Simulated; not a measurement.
## Cr2O3 (Eskolaite): exchange against strain, a fit and a prediction

How does one exchange coupling of Cr2O3 (Eskolaite) follow strain? One row of the series is withheld as a test of the fit.

Method: PBEsol with U = 3.5 eV on Cr d; plane-wave spin-polarised DFT, collinear, default PAW files, exchange couplings from one run's states.

In doubt: couplings from runs with rigid moments are approximate, which bears on exchange couplings and what follows from them; warnings of the run leave room for a lower electronic state (in some of the runs), so energies may not be the lowest and differences between runs may mislead.

**1. The starting structure**

The structure is trigonal, space group R-3c (No. 167). Conventional cell: a = 4.957 Å, b = 4.957 Å, c = 13.592 Å, α = 90.00°, β = 90.00°, γ = 120.00°. Nearest to Cr lie 6 O at 1.96 to 2.01 Å. Nearest to O lie 4 Cr at 1.96 to 2.01 Å. Farther neighbours and most contacts between anions are not listed.

**2. The reference run**

The input, input.yaml:

```yaml
crystal:
  lattice:
    - [2.4785, 1.4309626422, 4.5307666667]
    - [-2.4785, 1.4309626422, 4.5307666667]
    - [0.0, -2.8619252844, 4.5307666667]
  atoms:
    - { symbol: Cr, position: [0.34748, 0.34748, 0.34748], spin: 2.4 }
    - { symbol: Cr, position: [0.15252, 0.15252, 0.15252], spin: -2.4 }
    - { symbol: Cr, position: [0.65252, 0.65252, 0.65252], spin: -2.4 }
    - { symbol: Cr, position: [0.84748, 0.84748, 0.84748], spin: 2.4 }
    - { symbol: O, position: [0.5558, 0.9442, 0.25] }
    - { symbol: O, position: [0.25, 0.5558, 0.9442] }
    - { symbol: O, position: [0.9442, 0.25, 0.5558] }
    - { symbol: O, position: [0.4442, 0.0558, 0.75] }
    - { symbol: O, position: [0.75, 0.4442, 0.0558] }
    - { symbol: O, position: [0.0558, 0.75, 0.4442] }
magnetization:
  spin_polarized: true
kpoints:
  mp_grid: { grid: [8, 8, 8] }
  band_path:
    path:
      - [0.0, 0.0, 0.0]
      - [-0.5, -0.5, -0.5]
      - [-0.5, -0.2331667117, -0.7668332883]
      - [-0.2331667117, 0.2331667117, -0.5]
      - [0.0, 0.0, -0.5]
      - [0.0, 0.0, 0.0]
      - [0.0, 0.3665833558, -0.3665833558]
    npoints: 11
hamiltonian:
  xc: pbesol
  hubbard:
    sites: [{ species: Cr, l: d, u_eff: 3.5, starting_ns: occupation_matrices }]
    projectors: ortho-atomic
scf:
  occupations: { method: fermi_dirac, width: 0.05 }
  lower_state_search: "off"
output:
  write_bands: true
  eigenstates:
    nscf_kmesh: { grid: [8, 8, 8] }
    top_band: c92
    exchange_couplings: { magnetic: [{ species: Cr }], moments: rigid }
checkpoint:
  read: ground.run
```

Run with:

```
$ dft run input.yaml --threads 8 --pin off --max-ram 15360MiB --backend cpu --events-out ev --progress --plain --runs-dir out
```

Numbers of over 12 decimals in the logs are rounded to 6 here.

What it wrote:

```text
[...]
k-point 1 ↑: bands = [... 42 lower, 10.3794, 10.8633, 10.9468, 11.0297, 14.1887, 14.2537, 15.3895, 15.4226, ... 11 higher]
  k-point 2 ↑: bands = [... 42 lower, 10.3465, 10.7616, 10.9865, 11.1320, 14.2264, 14.4188, 15.2810, 15.3112, ... 11 higher]
  k-point 64 ↓: bands = [... 42 lower, 10.6437, 10.6437, 10.6437, 10.6437, 14.5973, 14.5973, 14.5973, 14.5973, ... 11 higher]
Occupation matrices written to <dir>
[key lines of the parts left out:]
SCF converged after 12 iterations
Magnetization: 0.0000 μB (46.0000 up, 46.0000 down)
Free energy (F): -16758.104302 eV
Fermi energy:    12.622320 eV
```

Wall time 95 s (8 threads of Arm Neoverse V1, shared host); peak memory 1.9 GiB; 12 min of CPU time.

The state is antiferromagnetic, the couplings are taken by the formula for rigid moments, and E = −Σ J_ij e_i·e_j over ordered pairs of unit vectors. The series follows the Cr–Cr pairs at 2.65 Å that are the strongest in this run. The other runs scale the cell and the atoms with it by 1 + ε, without relaxing, and converge the same order anew.

**3. The series**

| strain ε (%) | J (meV) | mean-field temperature (K) | largest moment (μB) | cheapest rotation on the mesh | gap |
| --- | --- | --- | --- | --- | --- |
| -4 | -10.75 | 365 | 2.26 | not negative | open |
| -2 | ? | ? | ? | ? | ? |
| 0 | -6.069 | 243 | 2.40 | not negative | open |
| +2 | -4.326 | 199 | 2.47 | not negative | open |
| +4 | -2.895 | 172 | 2.53 | negative | open |

The cheapest rotation is the lowest energy of a small turn of the moments; a negative one marks a state that is not the lowest by its couplings. Wanted: J at strain ε = -2 %.

**4. The fit**

J is a net of several terms, and no law is assured; as a first guess try a power of the distance, |J| ∝ d^(−n), a straight line of ln|J| against ln(1 + ε): ln|J| = a + b ln(1 + ε), with n = −b.

| x = ln(1 + ε) | y = ln\|J\| | x − x̄ | y − ȳ | fit |
| --- | --- | --- | --- | --- |
| -0.04082 | 2.375 | -0.0454 | 0.698 | 2.409 |
| 0 | 1.803 | -0.00455 | 0.127 | 1.750 |
| 0.01980 | 1.465 | 0.0153 | -0.212 | 1.430 |
| 0.03922 | 1.063 | 0.0347 | -0.613 | 1.116 |

With x̄ = 0.004550 and ȳ = 1.676, least squares gives b = Σ(x − x̄)(y − ȳ)/Σ(x − x̄)² = -16.15 and a = ȳ − b x̄ = 1.750. At x = -0.02020 the line gives y = 2.076, so J = -7.97 meV.

**5. Summary of results**

```json
{
  "J predicted by the fit": "-7.97 meV",
  "J of the withheld run": "-8.20 meV",
  "mean-field temperature of the withheld run": "298 K",
  "largest moment of the withheld run": "2.33 μB",
  "its cheapest rotation and gap": "not negative, open"
}
```

The fit predicts -7.97 meV, and the withheld run gave -8.20 meV: a miss of 2.8 %. The line holds the rows used within 6 % of J. No exponent is read from so poor a fit. In 1 of the 5 runs the program gave no Tyablikov temperature (state not lowest). At +4 another pair is stronger than the one followed. Where the cheapest rotation is negative the state is not the lowest by its own couplings, or nearly so, and the mean-field temperature can be that of another order; the fit is made on J alone. At constrained moments the reference run gives -5.83 meV for these pairs.

Caveats: Computed site moments are counted inside spheres whose size follows the cell. Couplings at rigid moments can miss size and sign. Atoms were strained with the cell and not relaxed. Temperatures are mean-field values for classical spins, which lie above the model's own transition. Against total energies, these couplings put the other orders at 31 meV («antiferro ++−−», self-consistent 34), 32 meV («ferri +++−», self-consistent 34), 30 meV («ferro ++++», self-consistent 35) and 65 meV («antiferro +−+−», self-consistent 72) a magnetic atom above «antiferro +−−+» (free energies at a smearing of 0.05 eV; pairs out to 7.9 Å, the last 1 Å of which moves the sums by up to 0.031 meV; q in fractions of the reciprocal vectors of the smallest cell). The cell is a database entry; whether it is the phase that this substance takes at low temperature was not checked, so the results belong to this structure alone. The program's own search for lower states was off in the run that this rests on.

[Logs and program files are shortened in this print: banners, set-up blocks, solver, clock and traceback lines can be left out without a mark of their own.]

[Logs are printed without paths, hosts, clocks, repeated set-up lines and the standing remarks that a program may print on its own settings, such as how far it seeks lower states.]

[Hosts, paths, dates, database ids (printed as entryN), source tags and the programs' standing remarks are cut or masked in the printed files.]

[Where a cell is said to come from a database of computed structures, the database is the Materials Project.]
